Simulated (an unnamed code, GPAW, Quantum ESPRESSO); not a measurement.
# Monolayer T-HfS2: surface electronic structure, part 8 of 8

Aim: the bands that angle-resolved photoemission would see on monolayer T-HfS2, and the vacuum level.

unnamed code, Quantum ESPRESSO 7.5 and GPAW 26.7.0; DFT, PBE, plane-wave PAW, default files, scalar-relativistic (the session's first sound run).

So far. Step 4 (Bands by layer): The largest force component on a free atom is 0.084 eV/Å. The relaxation held a dispersion term that this run leaves out, so the two needn't agree; the term doesn't enter the levels.

### 11. Other settings

This step: DFT, PBE, plane-wave PAW, default files, scalar-relativistic; changed: magnetization = {"spin_polarized": true}, kpoints.mp_grid.shift = [0.5, 0.5, 0.0] (unnamed code).

Some settings are changed to see whether the read-outs move.

Input file input.yaml:

```yaml
crystal:
  lattice:
    - [3.6396641799, 0.0, 0.0]
    - [-1.81983209, 3.1520416411, 0.0]
    - [0.0, 0.0, 17.8588062143]
  atoms:
    - { symbol: S, position: [0.3333333333, 0.6666666667, 0.5808966351], spin: 0.2 }
    - { symbol: Hf, position: [0.0, 0.0, 0.5], spin: 0.2 }
    - { symbol: S, position: [0.6666666667, 0.3333333333, 0.4191033649], spin: 0.2 }
kpoints:
  mp_grid: { grid: [12, 12, 1], shift: [0.5, 0.5, 0.0] }
scf:
  occupations: { method: fermi_dirac, width: 0.02 }
  n_extra_bands: 8
hamiltonian:
  xc: pbe
  pseudopotentials: { kind: paw }
output:
  forces: true
  write_potential: true
  volumetric_format: []
  dos:
    projected: true
    de: 0.05
    e_range: [-30, 12]
    method: { smearing: { sigma: 0.12, scheme: gaussian } }
magnetization:
  spin_polarized: true
```

On the command line:

```bash
> dft run input.yaml --threads 4 --pin off --max-ram 12288MiB --backend cpu --events-out ev --progress --plain --runs-dir out
```

Numbers of over 12 decimals in the logs are rounded to 6 here.

Output:

```text
Warning: crystal.symmetry: narrowed to the stabiliser of the k-point mesh — unitary ops 12 → 4; excluded 8 operations that carry a point of the 12×12×1 mesh (shift [0.5, 0.5, 0]) off the mesh (the run samples exactly the mesh kpoints.mp_grid names, as under crystal.symmetry.detect: false, and its converged state has the mesh's symmetry, not the crystal's; ε∞, the Born charges and the force constants of a linear response (`dielectric:` by the response, `phonons.method: dfpt`) are averaged over those of the crystal's operations that the state keeps within a tolerance, where `mesh_tensors`, `unaveraged_element` or `gamma_mean_max_change_ev_ang2` stands beside them; [rest of the remark cut]
[...]
Crystal: 3 atoms, lattice volume = 204.883 Å³
Basis set: ecut = 420 eV, 3923 PW (Γ), exchange–correlation on 50×50×240 points (8 copies of the dense FFT grid, shifted against one another)
Bands: 27, of which v1, the nominal top of the filled ones, is band 19 counted from 1 (18 counted from 0)
Symmetry: 4 space group operations
k-points: 42 of 144
[...]
Starting moments: Σ|m| = 0.6 μB on 3 of 3 sites
[...]
SCF iter   1: F=—  HF=-17528.575652 eV  |F-HF|=—  |Δ(HF+E_count)|=         —  Δρ=1.29e-2 (↑1.13e-2 ↓1.29e-2)  dr2=1.67e0  dr2_m=2.17e-2  M=0.000 μB ∫|m|=0.022 μB  β_m=0.30  ethr=3.10e-3  ⟨swp⟩=9.0  Hψ=12168  notcnv=0
[...]
spin=Collinear: Resta preconditioning applied to the charge; magnetization (m = ρ↑ − ρ↓) channel mixes plain (no charge-response kernel on spin).
SCF iter   2: F=—  HF=-17529.297083 eV  |F-HF|=—  |Δ(HF+E_count)|=   7.21e-1  Δρ=8.87e-3 (↑7.73e-3 ↓8.87e-3)  dr2=6.81e-1  dr2_m=1.06e-2  M=0.000 μB ∫|m|=0.015 μB  β_m=0.56  ethr=3.10e-3  ⟨swp⟩=2.5  Hψ=4101  notcnv=0  defer=145
[...]
SCF iter  10: F=-17530.204417 eV  HF=-17530.204417 eV  |F-HF|=5.68e-10  |Δ(HF+E_count)|=  3.93e-10  Δρ=2.63e-7 (↑2.63e-7 ↓2.28e-7)  dr2=7.43e-10  dr2_m=8.16e-13  M=0.000 μB ∫|m|=0.000 μB  ethr=1.24e-11  ⟨swp⟩=15.4  Hψ=17151  notcnv=0
SCF 1 converged in 10 iterations: F = -17530.204417 eV  dr2 = 7.43e-10
[...]
WARN: the starting moments were not kept: the SCF closed with an absolute magnetisation of 1.2e-6 μB, where they sum to 0.6 μB in size (3 sites). That is at most 0.1 of that sum. Measured as dr2_m measures the in/out step, that magnetisation stands 1.1e-13 eV from none, at or under the dr2_threshold of 1.0e-7 eV: it is no larger than a step whose dr2_m would equal this threshold. The system may hold no moment; this S [...]
WARN: The input density's exchange-correlation potential varies sharply where the density is thin. Do not read a vacuum level from v_tot or v_xc, or from such a field of the output density. On a cell that repeats whose density bears no net charge and no dipole along the vacuum's axis use v_es (v_loc + v_h of the components); under efield.dipole_correction with no amplitude use v_es + v_field, which holds any external [...]
SCF converged after 10 iterations
Magnetization: 0.0000 μB (19.0000 up, 19.0000 down)
Absolute magnetization: 0.0000 μB (∫|ρ↑−ρ↓|, with the PAW one-centre terms)
[...]
Per-site moments (μB) at R_I (Å): [(-2.591957492481637e-7, 1.051910), (1.9534418298101345e-7, 1.051910), (-2.5919574935403767e-7, 1.051910)]
Free energy (F): -17530.204417 eV
[...]
Internal energy: -17530.204417 eV  (E = F + TS)
E sigma→0 (E₀):  -17530.204417 eV
Fermi energy:    -0.759072 eV
[...]
--- Forces (eV/Å), atoms counted from 1 ---
  atom   1  S     -0.00001698     0.00000980     0.08456915
  atom   2  Hf     0.00000000    -0.00000000     0.00000000
  atom   3  S      0.00001698    -0.00000980    -0.08456915
  max |Σ_I F_I| component: 0.00e0 eV/Å
--- Band table (eV; the first three rows and the last of 84) ---
  k-point 0 ↑: bands = [... 15 lower, -3.9719, -2.1046, -1.7656, -1.5442, 0.7654, 0.8356, 1.5606, 3.9696, ... 4 higher]
  k-point 1 ↑: bands = [... 15 lower, -3.8865, -2.6419, -1.9309, -1.8697, 0.7023, 1.2411, 1.9136, 3.5880, ... 4 higher]
  k-point 2 ↑: bands = [... 15 lower, -3.8235, -3.5312, -2.2825, -1.8449, 0.4496, 1.7401, 2.3045, 3.6029, ... 4 higher]
  k-point 41 ↓: bands = [... 15 lower, -3.7772, -3.6354, -2.6309, -2.4372, -0.0812, 2.7078, 2.7880, 4.8401, ... 4 higher]
```

The job ended after 5.8 s (4 threads of Intel Xeon Platinum 8488C (Sapphire Rapids), shared host; peak memory 0.8 GiB).

Numbers from this step:

```yaml
free_energy: -17530.2044 eV
fermi_energy: -0.7591 eV
symmetry_operations: 4
gap_on_the_k_mesh: 1.354 eV
share_of_occupied_states_in_no_projected_shell: 0.0049 of the occupied states in the window
ionisation_potential_upper_face: 6.440 eV
upper_vacuum_level_less_the_lowest_empty_level_kohn_sham_affinity: 5.085 eV
ionisation_potential_lower_face: 6.440 eV
```

The two runs compared:

```
                                                                quantity  this run  base run  difference
                                   ionisation potential, upper face (eV)    6.4397    6.3841      0.0556
upper vacuum level less the lowest empty level (Kohn–Sham affinity) (eV)    5.0853    5.0965     -0.0112
                                                  gap on the k-mesh (eV)    1.3543    1.2876      0.0667
```

The two runs differ clearly in the gap on the k-mesh: 1.35 eV against 1.29 eV.

The ionisation potential, upper vacuum level less the lowest empty level (Kohn–Sham affinity) and gap on the k-mesh move by 0.07 eV at most against the base run.

### 12. One cell, several programs

Same cell, functional and SCF mesh; potentials, basis and cutoffs are each program's own. Levels count from each run's own zero.

```
                             quantity  unnamed    QE   GPAW
ionisation potential, upper face (eV)    6.38   6.42   6.40
                      level at K (eV)   -3.41  -3.38  -3.39
                      level at K (eV)   -1.84  -1.81  -1.82
                      level at K (eV)   -1.76  -1.74  -1.75
                      level at K (eV)    2.79   2.83   2.79
                      level at Γ (eV)   -2.62  -2.59  -2.60
                      level at Γ (eV)   -0.85  -0.86  -0.86
                      level at Γ (eV)    0.00   0.00   0.00
                      level at Γ (eV)    2.07   2.11   2.07
                      level at M (eV)   -2.26  -2.23  -2.24
                      level at M (eV)   -1.26  -1.25  -1.26
                      level at M (eV)   -1.05  -1.04  -1.05
                      level at M (eV)    1.29   1.32   1.30
```

### 13. What came out

```yaml
ionisation_potential: 6.38 eV
electron_affinity_kohn_sham: 5.10 eV
```

What this shows: The valence top of monolayer T-HfS2 lies 6.38 eV below the vacuum and the lowest empty level 5.10 eV without spin–orbit coupling (6.32 and 5.09 eV with it). The gap on the path is indirect, from Γ to M; with spin–orbit coupling it is indirect, from Γ to M, 1.22 eV. At 21.2 eV the valence spectrum has its highest listed peaks within 9.85 eV at 1.2 eV (S 3p), 2.4 eV (Hf 5d) and 3.2 eV (S 3p). At 1486.7 eV the valence spectrum has its highest listed peak within 13 eV at 11.9 eV (Hf 4f). The shell named is the one with most of the intensity, cross sections included, not always the one with most states there. In the main run, from 1486.7 eV towards hard X-rays the S 3s share grows by 13 points, as its cross section falls more slowly with photon energy than those of the shells it gains on. With spin-orbit coupling on, the ionisation potential moves from 6.38 to 6.32 eV. The plane-wave programs agree on the ionisation potential, upper face to 0.04 eV. Over the 12 levels in this table, those of QE differ from the unnamed code's by 0.023 eV on average and 0.040 eV at most, matching each to the nearest level within 0.3 eV. Over the 12 levels in this table, those of GPAW differ from the unnamed code's by 0.010 eV on average and 0.024 eV at most, matching each to the nearest level within 0.3 eV. The structure comes from a computed Materials Project entry, not from a measurement. The in-plane lattice is the parent's, not this functional's own, and band edges are sensitive to such strain. Semilocal functionals put filled localised shells such as Hf 4f too near the top of the filled states. In the run with a shifted k-mesh the zero is that mesh's highest filled level, which can lie under the true valence top, so its peaks and gap are displaced by that amount. The affinity uses the Kohn–Sham gap, which is too small, so the true affinity is lower and the true ionisation potential usually higher.

[Logs are printed without paths, hosts, clocks, repeated set-up lines and the standing remarks that a program may print on its own settings, such as how far it seeks lower states.]

[Hosts, paths, dates, database ids (printed as entryN), source tags and the programs' standing remarks are cut or masked in the printed files.]

[Maps of the electrostatic potential energy from the unnamed code leave out the sawtooth potential of an applied field or a dipole correction, so their vacuum need not be flat; work functions include it.]
